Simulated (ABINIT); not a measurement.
# Beyond one shot: TePb (Fm-3m), part 2 of 3

Aim: iterate the self-energy on TePb (Fm-3m) and follow the gap from cycle to cycle.

ABINIT 10.8.3; PBE and many-body steps on it, plane waves. Known limits of the many-body steps: not at the basis limit; model gap, bands may invert with spin-orbit coupling; mesh may overstate the screening; no spin-orbit coupling; coarse k mesh.

So far. Step 5 (evGW0, cycle 1): Against G0W0 in ABINIT (4×4×4 mesh, 269 bands, screening to 195.9 eV, Godby-Needs plasmon pole), the gap moves by +0.052 eV. This first cycle still uses the starting levels; it takes the full correction, at all points of the mesh, and its linearised value is 0.926 eV. Step 6 (evGW0, cycle 2): Against the cycle before, the gap moves by −0.022 eV.

### Step 7. evGW0, cycle 3

Level of this step: evGW0 on PBE, plane waves, norm-conserving pseudopotentials (ABINIT).

Contents of run.abi:

```
acell 3*1.0 Angstrom
rprim 
  -0.000000000000 3.231000000000 3.231000000000
  3.231000000000 0.000000000000 3.231000000000
  3.231000000000 3.231000000000 0.000000000000
ntypat 2
znucl 52 82
natom 2
typat 1 2
xred 
  0.500000000000 0.500000000000 0.500000000000
  0.000000000000 -0.000000000000 -0.000000000000
pp_dirpath "pseudos"
pseudos "Te.upf, Pb.upf"
ecut 39
ngkpt 4 4 4
nshiftk 1
shiftk 0 0 0
kptopt 1
chksymbreak 0
istwfk *1
occopt 1
irdwfk 1
optdriver 4
nband 269
gwcalctyp 10
ecutsigx 39
symsigma 1
nkptgw 8
kptgw 
  0.0000000000 0.0000000000 0.0000000000
  0.2500000000 0.0000000000 0.0000000000
  0.5000000000 0.0000000000 0.0000000000
  0.2500000000 0.2500000000 0.0000000000
  0.5000000000 0.2500000000 0.0000000000
  -0.2500000000 0.2500000000 0.0000000000
  0.5000000000 0.5000000000 0.0000000000
  -0.2500000000 0.5000000000 0.2500000000
bdgw 
  19 30
  19 30
  19 30
  19 30
  19 30
  19 30
  19 30
  19 30
ecuteps 7.2
irdscr 1
ppmodel 1
irdqps 1
indata_prefix "in"
outdata_prefix "out"
tmpdata_prefix "tmp"
```

Run with:

```bash
OMP_NUM_THREADS=1 mpirun -n 8 abinit run.abi > log
```

Log:

```text
.Version 10.8.3 of ABINIT. v10.8.2 released Aug 2026.

 Symmetries : space group Fm -3 m (#225); Bravais cF (face-center cubic)
[... echo of the input left out ...]
== DATASET  1 ==================================================================
-   mpi_nproc: 8, omp_nthreads: 1 (-1 if OMP is not activated)

--- !DatasetInfo
iteration_state: {dtset: 1, }
dimensions: {natom: 2, nkpt: 8, mband: 269, nsppol: 1, nspinor: 1, nspden: 1, mpw: 5346, }
cutoff_energies: {ecut:  39.0, pawecutdg:  -1.0, }
[...]
.  kptgw no:  3; Maximum DeltaE = (   0.003  -0.000) for band index:  2
[...]
.  kptgw no:  7; Maximum DeltaE = (   0.003   0.000) for band index:  1
.  kptgw no:  8; Maximum DeltaE = (   0.002  -0.000) for band index:  1

== END DATASET(S) ==============================================================
================================================================================

 -outvars: echo values of variables after computation  --------
           etotal      0.0000000000E+00
            nband         269
             nkpt           8
          spgroup         225
 [... the other variables as echoed above ...]

 Calculation completed.
```

Run time: 16 min. Hardware: 8 MPI ranks of Arm Neoverse N1, shared host; peak memory 4.1 GiB; 2.1 h of CPU time.

Numbers from this step:

| Property | Result |
| --- | --- |
| quasiparticle gap on the mesh | 0.9570 eV |
| gap of the density functional on the mesh | 0.7389 eV |
| k of the valence top | 0.5, 0, 0 |
| k of the conduction bottom | 0.5, 0, 0 |
| least direct quasiparticle gap on the computed points | 0.9570 eV |

Against the cycle before, the gap moves by +0.001 eV.

### Step 8. Screening, 4×4×4 mesh, 269 bands, screening to 195.9 eV

This step: RPA screening on PBE, plane waves, norm-conserving pseudopotentials.

Contents of run.abi:

```
acell 3*1.0 Angstrom
rprim 
  -0.000000000000 3.231000000000 3.231000000000
  3.231000000000 0.000000000000 3.231000000000
  3.231000000000 3.231000000000 0.000000000000
ntypat 2
znucl 52 82
natom 2
typat 1 2
xred 
  0.500000000000 0.500000000000 0.500000000000
  0.000000000000 -0.000000000000 -0.000000000000
pp_dirpath "pseudos"
pseudos "Te.upf, Pb.upf"
ecut 39
ngkpt 4 4 4
nshiftk 1
shiftk 0 0 0
kptopt 1
chksymbreak 0
istwfk *1
occopt 1
irdwfk 1
optdriver 3
nband 269
ecuteps 7.2
inclvkb 2
awtr 1
symchi 1
gwcalctyp 10
mbpt_sciss 0.407 eV
nqptdm 1
qptdm 
  0 0 0
indata_prefix "in"
outdata_prefix "out"
tmpdata_prefix "tmp"
```

Log:

```text
.Version 10.8.3 of ABINIT. v10.8.2 released Aug 2026.

 Symmetries : space group Fm -3 m (#225); Bravais cF (face-center cubic)
[... echo of the input left out ...]
== DATASET  1 ==================================================================
-   mpi_nproc: 8, omp_nthreads: 1 (-1 if OMP is not activated)

--- !DatasetInfo
iteration_state: {dtset: 1, }
dimensions: {natom: 2, nkpt: 8, mband: 269, nsppol: 1, nspinor: 1, nspden: 1, mpw: 5346, }
cutoff_energies: {ecut:  39.0, pawecutdg:  -1.0, }
electrons: {nelect:   4.60000000E+01, charge:   0.00000000E+00, occopt:   1.00000000E+00, tsmear:   1.00000000E-02, }

 SCREENING: Calculation of the susceptibility and dielectric matrices

 Based on a program developped by R.W. Godby, V. Olevano, G. Onida, and L. Reining.
 Incorporated in ABINIT by V. Olevano, G.-M. Rignanese, and M. Torrent.
.Using double precision arithmetic ; gwpc =  8

[... cell and pseudopotentials left out ...]
--------------------------------------------------------------------------------

 ==== K-mesh for the wavefunctions ====
 Number of points in the irreducible wedge :     8
[... list of points left out ...]
 Together with 48 symmetry operations and time-reversal symmetry
 yields    64 points in the full Brillouin Zone.

 ==== Q-mesh for the screening function ====
 Number of points in the irreducible wedge :     8
[... list of points left out ...]
 Together with 48 symmetry operations and time-reversal symmetry
 yields    64 points in the full Brillouin Zone.

 setmesh: FFT mesh size selected  =    36x   36x   36
          total number of points  =        46656

 vcoul_init : cutoff-mode = AUXILIARY_FUNCTION
 q-points for optical limit:   1
     1)      0.000010    0.000020    0.000030

 Dielectric matrix will be calculated only for some
 selected q points provided by the user through the input variables
 nqptdm and qptdm

- screening: taking advantage of time-reversal symmetry
- Maximum band index for partially occupied states nbvw = 23
- Remaining bands to be divided among processors   nbcw = 246
- Number of bands treated by each node ~30

 rdqps: reading QP wavefunctions of the previous step
        looking for file in_QPS
 file not found, 1st iteration initialized with KS eigenelements

 screening : performing a first self-consistency
 update of the energies in W by a scissor operator
 applying a scissor operator of [eV] :   0.407

 Number of electrons calculated from density =   46.0000; Expected =   46.0000
 average of density, n =  0.101046
 r_s =    1.3319
 omega_plasma =   30.6631 [eV]

 calculating chi0 at frequencies [eV] :
  1    0.000000E+00    0.000000E+00
  2    0.000000E+00    3.066308E+01

--------------------------------------------------------------------------------
  q-point number  1        q = ( 0.000000, 0.000000, 0.000000) [r.l.u.]
--------------------------------------------------------------------------------
[... chi0 elements left out ...]
 For q-point:  0.000010 0.000020 0.000030
  dielectric constant =  31.0210
  dielectric constant without local fields =  33.0742

  Average fulfillment of the sum rule on Im[epsilon] for q-point    1 :     80.95  [%]
[... wings left out ...]
== END DATASET(S) ==============================================================
================================================================================

 -outvars: echo values of variables after computation  --------
           etotal      0.0000000000E+00
            nband         269
             nkpt           8
          spgroup         225
 [... the other variables as echoed above ...]

 Calculation completed.
```

It took 45 s on 8 MPI ranks; peak memory 3.7 GiB; 5.9 min of CPU time.

This step gave:

```yaml
eps_infinity_with_local_fields_on_this_mesh_along_the_program_s_q_direction: 31.02
the_same_without_local_fields: 33.07
plasma_frequency: 30.66 eV
plane_waves_in_the_screening_matrix: 411
```

This screening uses the functional's bands under a rigid shift, the mean opening of the cycle before.

### Step 9. Screening, 4×4×4 mesh, 269 bands, screening to 195.9 eV

This step: RPA screening on PBE from quasiparticle energies, plane waves, norm-conserving pseudopotentials.

Changes to run.abi since step 8:

```diff
@@ -29,7 +29,13 @@
 symchi 1
+irdqps 1
 gwcalctyp 10
-mbpt_sciss 0.407 eV
-nqptdm 1
+nqptdm 7
 qptdm 
-  0 0 0
+  0.2500000000 0.0000000000 0.0000000000
+  0.5000000000 0.0000000000 0.0000000000
+  0.2500000000 0.2500000000 0.0000000000
+  0.5000000000 0.2500000000 0.0000000000
+  -0.2500000000 0.2500000000 0.0000000000
+  0.5000000000 0.5000000000 0.0000000000
+  -0.2500000000 0.5000000000 0.2500000000
 indata_prefix "in"
```

Contents of mrgscr.stdin:

```
2
merged
q0_SCR
out_SCR
1
```

Run with:

```bash
OMP_NUM_THREADS=1 mpirun -n 8 abinit run.abi > log; mrgscr < mrgscr.stdin
```

Log:

```text
.Version 10.8.3 of ABINIT. v10.8.2 released Aug 2026.

 Symmetries : space group Fm -3 m (#225); Bravais cF (face-center cubic)
[... echo of the input left out ...]
== DATASET  1 ==================================================================
-   mpi_nproc: 8, omp_nthreads: 1 (-1 if OMP is not activated)

--- !DatasetInfo
iteration_state: {dtset: 1, }
dimensions: {natom: 2, nkpt: 8, mband: 269, nsppol: 1, nspinor: 1, nspden: 1, mpw: 5346, }
cutoff_energies: {ecut:  39.0, pawecutdg:  -1.0, }
[...]
q-point number  1        q = ( 0.250000, 0.000000, 0.000000) [r.l.u.]
--------------------------------------------------------------------------------
[... chi0 elements left out ...]
  Average fulfillment of the sum rule on Im[epsilon] for q-point    2 :     88.61  [%]

--------------------------------------------------------------------------------
  q-point number  2        q = ( 0.500000, 0.000000, 0.000000) [r.l.u.]
--------------------------------------------------------------------------------
[... chi0 elements left out ...]
  Average fulfillment of the sum rule on Im[epsilon] for q-point    3 :     85.26  [%]

 [... 5 further q-points ...]
```

Elapsed: 4.9 min, on 8 MPI ranks; peak memory 3.6 GiB; 39 min of CPU time.

This step gave:

| Item | Value |
| --- | --- |
| plasma frequency | 30.66 eV |
| plane waves in the screening matrix | 411 |

This screening reads the quasiparticle levels of the cycle before.

### Step 10. evGW, cycle 1

This step: evGW on PBE, plane waves, norm-conserving pseudopotentials.

Changes to run.abi since step 9:

```diff
@@ -23,12 +23,10 @@
 irdwfk 1
-optdriver 3
+optdriver 4
 nband 269
-ecuteps 7.2
-inclvkb 2
-awtr 1
-symchi 1
-irdqps 1
 gwcalctyp 10
-nqptdm 7
-qptdm 
+ecutsigx 39
+symsigma 1
+nkptgw 8
+kptgw 
+  0.0000000000 0.0000000000 0.0000000000
   0.2500000000 0.0000000000 0.0000000000
@@ -40,2 +38,15 @@
   -0.2500000000 0.5000000000 0.2500000000
+bdgw 
+  19 30
+  19 30
+  19 30
+  19 30
+  19 30
+  19 30
+  19 30
+  19 30
+ecuteps 7.2
+irdscr 1
+ppmodel 1
+irdqps 1
 indata_prefix "in"
```

Run with:

```bash
OMP_NUM_THREADS=1 mpirun -n 8 abinit run.abi > log
```

Log:

```text
.Version 10.8.3 of ABINIT. v10.8.2 released Aug 2026.

 Symmetries : space group Fm -3 m (#225); Bravais cF (face-center cubic)
[... echo of the input left out ...]
== DATASET  1 ==================================================================
-   mpi_nproc: 8, omp_nthreads: 1 (-1 if OMP is not activated)

--- !DatasetInfo
iteration_state: {dtset: 1, }
dimensions: {natom: 2, nkpt: 8, mband: 269, nsppol: 1, nspinor: 1, nspden: 1, mpw: 5346, }
cutoff_energies: {ecut:  39.0, pawecutdg:  -1.0, }
[...]
.  kptgw no:  3; Maximum DeltaE = (   0.049  -0.000) for band index:  1
[...]
.  kptgw no:  7; Maximum DeltaE = (   0.041  -0.000) for band index:  1
.  kptgw no:  8; Maximum DeltaE = (   0.034  -0.000) for band index:  1

== END DATASET(S) ==============================================================
================================================================================

 -outvars: echo values of variables after computation  --------
           etotal      0.0000000000E+00
            nband         269
             nkpt           8
          spgroup         225
 [... the other variables as echoed above ...]

 Calculation completed.
```

Wall time 16 min (8 MPI ranks); peak memory 4.1 GiB.

This step gave:

- quasiparticle gap on the mesh: 1.010 eV
- gap of the density functional on the mesh: 0.7389 eV
- k of the valence top: 0.5, 0, 0
- k of the conduction bottom: 0.5, 0, 0
- least direct quasiparticle gap on the computed points: 1.010 eV

Against G0W0 in ABINIT (4×4×4 mesh, 269 bands, screening to 195.9 eV, Godby-Needs plasmon pole), the gap moves by +0.084 eV.

### Step 11. Screening, 4×4×4 mesh, 269 bands, screening to 195.9 eV

This step: RPA screening on PBE, plane waves, norm-conserving pseudopotentials.

Contents of run.abi:

```
acell 3*1.0 Angstrom
rprim 
  -0.000000000000 3.231000000000 3.231000000000
  3.231000000000 0.000000000000 3.231000000000
  3.231000000000 3.231000000000 0.000000000000
ntypat 2
znucl 52 82
natom 2
typat 1 2
xred 
  0.500000000000 0.500000000000 0.500000000000
  0.000000000000 -0.000000000000 -0.000000000000
pp_dirpath "pseudos"
pseudos "Te.upf, Pb.upf"
ecut 39
ngkpt 4 4 4
nshiftk 1
shiftk 0 0 0
kptopt 1
chksymbreak 0
istwfk *1
occopt 1
irdwfk 1
optdriver 3
nband 269
ecuteps 7.2
inclvkb 2
awtr 1
symchi 1
gwcalctyp 10
mbpt_sciss 0.471 eV
nqptdm 1
qptdm 
  0 0 0
indata_prefix "in"
outdata_prefix "out"
tmpdata_prefix "tmp"
```

Log:

```text
.Version 10.8.3 of ABINIT. v10.8.2 released Aug 2026.

 Symmetries : space group Fm -3 m (#225); Bravais cF (face-center cubic)
[... echo of the input left out ...]
== DATASET  1 ==================================================================
-   mpi_nproc: 8, omp_nthreads: 1 (-1 if OMP is not activated)

--- !DatasetInfo
iteration_state: {dtset: 1, }
dimensions: {natom: 2, nkpt: 8, mband: 269, nsppol: 1, nspinor: 1, nspden: 1, mpw: 5346, }
cutoff_energies: {ecut:  39.0, pawecutdg:  -1.0, }
[...]
[... chi0 elements left out ...]
 For q-point:  0.000010 0.000020 0.000030
  dielectric constant =  30.1338
  dielectric constant without local fields =  32.1154

  Average fulfillment of the sum rule on Im[epsilon] for q-point    1 :     81.05  [%]
[... wings left out ...]
== END DATASET(S) ==============================================================
================================================================================

 -outvars: echo values of variables after computation  --------
           etotal      0.0000000000E+00
            nband         269
             nkpt           8
          spgroup         225
 [... the other variables as echoed above ...]

 Calculation completed.
```

The job ended after 45 s (8 MPI ranks; peak memory 3.7 GiB).

Numbers from this step:

* ε∞ with local fields, on this mesh, along the program's q direction: 30.13
* the same without local fields: 32.12
* plasma frequency: 30.66 eV
* plane waves in the screening matrix: 411

This screening uses the functional's bands under a rigid shift, the mean opening of the cycle before.

(Part 2 of 3 ends here.)

[Paths, hosts, dates, memory and timing lines, banners, echoed tables and standing remarks are left out of the program output.]

[Logs are printed without paths, hosts, clocks, repeated set-up lines and the standing remarks that a program may print on its own settings, such as how far it seeks lower states.]

[Runs of the session that timed out or met a known fault of the program may be left out.]

[Hosts, paths, dates, database ids (printed as entryN), source tags and the programs' standing remarks are cut or masked in the printed files.]

[G0W0 gaps are taken among the corrected bands and points alone; a level outside them can change the order at an edge.]

[Where the unnamed code stands beside ABINIT at settings called matched, ABINIT's density can come from a denser mesh and the files from another edition; pairs whose starting gaps differed by over 0.03 eV were left out, so agreement reads better than it is.]
